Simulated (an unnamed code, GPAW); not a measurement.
# Optical spectrum of H2PtO2 (model structure), level by level, part 2 of 2

Settings are changed, step by step, from a base run on H2PtO2 (model structure). The structure is a model built here, which may or may not match a known phase. It was built so: All Ni replaced by Pt in the P-3m1 structure of NiH2O2. The cell is first relaxed with the unnamed code.

GPAW 26.7.0; DFT, PBE, plane-wave PAW (GPAW data sets), scalar-relativistic, RPA, optical limit.

So far. Step 3 (Ground state): There are states at the Fermi level within the smearing, so the occupations stay smeared and the carriers get a Drude term.

## Step 7: Local-field cutoff, 20 eV (continued)

The Im ε has structure finer than the step of the table below, so its rows give means over 0.5 eV, whole bins alone (the curve runs from 0.305 to 15.0 eV). Peaks (eV: height): base run 2.10: 1.71, 2.59: 1.60, 6.18: 4.73, 8.45: 2.95, 9.75: 3.24; local-field cutoff, 20 eV 2.10: 1.75, 2.59: 1.62, 6.18: 4.75, 8.45: 3.21, 9.75: 3.54, 14.87: 3.71.

The runs together. The Im ε by photon energy; means over each step:

```csv
photon energy (eV),base run,"local-field cutoff, 20 eV"
1.0,1.47,1.47
1.5,0.491,0.497
2.0,1.01,1.04
2.5,1.20,1.23
3.0,0.916,0.932
3.5,1.21,1.26
4.0,1.54,1.62
4.5,1.62,1.72
5.0,2.30,2.43
5.5,2.49,2.61
6.0,3.81,3.87
6.5,3.50,3.58
7.0,2.38,2.50
7.5,2.15,2.30
8.0,2.45,2.65
8.5,2.76,3.00
9.0,2.41,2.66
9.5,2.72,3.05
10.0,2.85,3.11
10.5,1.94,2.12
11.0,1.78,2.01
11.5,1.81,2.15
12.0,1.51,1.92
12.5,1.25,1.80
13.0,1.57,2.25
13.5,1.67,2.48
14.0,1.74,2.76
14.5,1.91,3.30
```

## Step 8: Coarser mesh, 6×6×6

The spectrum is a sum over the zone, so the mesh is the first thing to converge.

This step: DFT, PBE, plane-wave PAW (GPAW data sets), scalar-relativistic, bands at fixed density (GPAW 26.7.0).

Input file nscf.py:

```python
from ase.dft.bandgap import bandgap
from gpaw import GPAW, FermiDirac

calc = GPAW('gs.gpw').fixed_density(kpts={'size': (6, 6, 6), 'gamma': True}, nbands=40, convergence={'bands': 34},
                                    occupations=FermiDirac(0.05), txt='nscf.txt')
print('gap (eV)', bandgap(calc, output=None)[0])
print('direct gap (eV)', bandgap(calc, direct=True, output=None)[0])
print('top band over the Fermi level (eV)', min(calc.get_eigenvalues(kpt=k)[33] for k in range(len(calc.get_ibz_k_points()))) - calc.get_fermi_level())
calc.write('full.gpw', mode='all')
```

Command:

```sh
$ OMP_NUM_THREADS=1 python nscf.py
```

Numbers of over 12 decimals in the logs are rounded to 6 here.

Output:

```text
Diagonalizing LCAO Hamiltonian
Converting LCAO to pw mode
convergence criteria:
- Maximum integral of absolute [eigenst]ate change: 4e-08 eV^2 / valence electron
maximum number of iterations: 150

SCF iterations
|iter     |      energy | eigst |  dens |
|iter:   1||             | +2.99 |       |
|iter:   2||             | +1.44 |       |
|iter:   3||             | +0.39 |       |
[...]
|iter:  11||             | -6.44 |       |
|iter:  12||             | -7.22 |       |
|iter:  13||             | -7.53c|       |
SCF steps: 13
  __  _  _
 | _ |_)|_||  |
 |__||  | ||/\| - 26.7.0

Versions:
  Python: 3.12.14
  ASE:    3.29.0
  Numpy:  2.5.5
  Scipy:  1.18.1
  Libxc:  7.0.0

Input parameters:
  mode=PW(ecut=450.000000),
  convergence={'bands': 34},
  gpts=array([18, 18, 21]),
  kpts=MonkhorstPack(size=(6, 6, 6), gamma=True),
  maxiter=150,
  nbands=40,
  occupations=Occupations(name='fermi-dirac', width=0.05, fixmagmom=False),
  parallel={},
  xc=XC(name='PBE')

--- standard output ---
gap (eV) 0.0
direct gap (eV) 0.0
top band over the Fermi level (eV) 24.340368
```

## Step 9: Dielectric function on the coarser mesh, 6×6×6

A change of the response mesh tests the sum over the zone.

This step: DFT, PBE, plane-wave PAW (GPAW data sets), scalar-relativistic, RPA, optical limit (GPAW 26.7.0).

Input file df.py:

```python
from gpaw.response.df import DielectricFunction

df = DielectricFunction('full.gpw', frequencies={'type': 'nonlinear', 'domega0': 0.03, 'omega2': 8},
                        ecut=50,
                        eta=0.1,
                        nbands=34,
                        rate=0.03,
                        txt='df.txt')
for direction in ['x']:
    df.get_dielectric_function(xc='RPA', direction=direction, filename=f'df_{direction}.csv')
```

Command:

```sh
$ OMP_NUM_THREADS=1 python df.py
```

Output:

```text
Using integrator: PointIntegrator
NonLinearFrequencyDescriptor(from 0.000 to 81.130 eV, 521 points)
Nonperiodic BCs:  [False False False]
Using integrator: PointIntegrator
NonLinearFrequencyDescriptor(from 0.000 to 81.130 eV, 521 points)
Nonperiodic BCs:  [False False False]
Using integrator: PointIntegrator

Calculating chi0 body with:
    Ground state adapter containing:
    Number of spins: 1
    Number of kpoints: 216
    Number of irreducible kpoints: 34
    Number of completely occupied states: 14
    Number of partially occupied states: 16

[...]
Integral kind: spectral function wings

Calculating drude chi0 with:
    Number of frequency points:521
    Plasma frequency decay rate: 0.03 eV

    Ground state adapter containing:
    Number of spins: 1
    Number of kpoints: 216
    Number of irreducible kpoints: 34
    Number of completely occupied states: 14
    Number of partially occupied states: 16

Symmetries of q_c:
    Direct symmetries (Uq -> q): 12
    Indirect symmetries (TUq -> q): 0
In total 12 allowed symmetries.

34 groups of equivalent kpoints. 84.259259% reduction.

Integral kind: intraband
Plasma frequency:
[[6.19+0.j 0.  -0.j 0.  -0.j]
 [0.  -0.j 6.19+0.j 0.  +0.j]
 [0.  -0.j 0.  +0.j 1.07+0.j]]
```

The sum runs over mesh points 0.33 Å⁻¹ apart with no interpolation, so peaks are partly noise of the mesh, and the Drude plasma energy, a sum over the Fermi surface, isn't converged.

The Im ε has structure finer than the step of the table below, so its rows give means over 0.5 eV, whole bins alone (the curve runs from 0.305 to 15.0 eV). Peaks (eV: height): base run 0.62: 22.4, 2.66: 5.51, 5.08: 6.01; dielectric function on the coarser mesh, 6×6×6 0.81: 28.6, 2.66: 5.73, 5.08: 5.64.

The runs together. The Im ε by photon energy; means over each step:

```csv
photon energy (eV),base run,"dielectric function on the coarser mesh, 6×6×6"
1.0,15.4,20.3
1.5,3.05,3.75
2.0,1.51,2.14
2.5,4.47,4.53
3.0,2.74,2.95
3.5,1.35,1.65
4.0,1.39,1.52
4.5,2.77,3.55
5.0,5.35,5.27
5.5,4.52,4.79
6.0,3.20,3.34
6.5,2.73,2.79
7.0,2.71,2.69
7.5,2.43,2.38
8.0,1.99,2.28
8.5,2.15,1.97
9.0,1.63,1.49
9.5,1.67,1.89
10.0,1.58,1.61
10.5,1.58,1.61
11.0,1.43,1.30
11.5,1.69,1.64
12.0,1.67,1.63
12.5,1.35,1.36
13.0,1.34,1.29
13.5,1.54,1.65
14.0,1.42,1.34
14.5,1.10,1.07
```

## Step 10: What came out

What this shows: The carriers' damping of 0.03 eV is typed, not computed; it shapes the response at the lowest energies. The run has no spin polarisation; magnetic order or correlation, untested here, could change the spectrum. Spin-orbit coupling is left out although heavy atoms are present. The cell grew by 12 % in the relaxation, which can come from the guessed start or, where layers or molecules are weakly bound, from the missing dispersion term; a larger cell lowers ε. In this version of GPAW the matrix elements of the optical limit are incomplete, which can lower ε − 1 by up to a tenth where first-row anions or d states rule, and shift it by more in d metals. GPAW's carrier term has the form −ωp²/(ω + i·rate)², which damps like twice the rate and fails at low energy, so the curves leave the lowest energies out. In the base run the sum runs over mesh points 0.20 Å⁻¹ apart with no interpolation, so peaks are partly noise of the mesh, and the Drude plasma energy, a sum over the Fermi surface, isn't converged.

[Machine, clock and banner lines and Python warnings are left out of the logs.]

[Logs are printed without paths, hosts, clocks, repeated set-up lines and the standing remarks that a program may print on its own settings, such as how far it seeks lower states.]

[Hosts, paths, dates, database ids (printed as entryN), source tags and the programs' standing remarks are cut or masked in the printed files.]
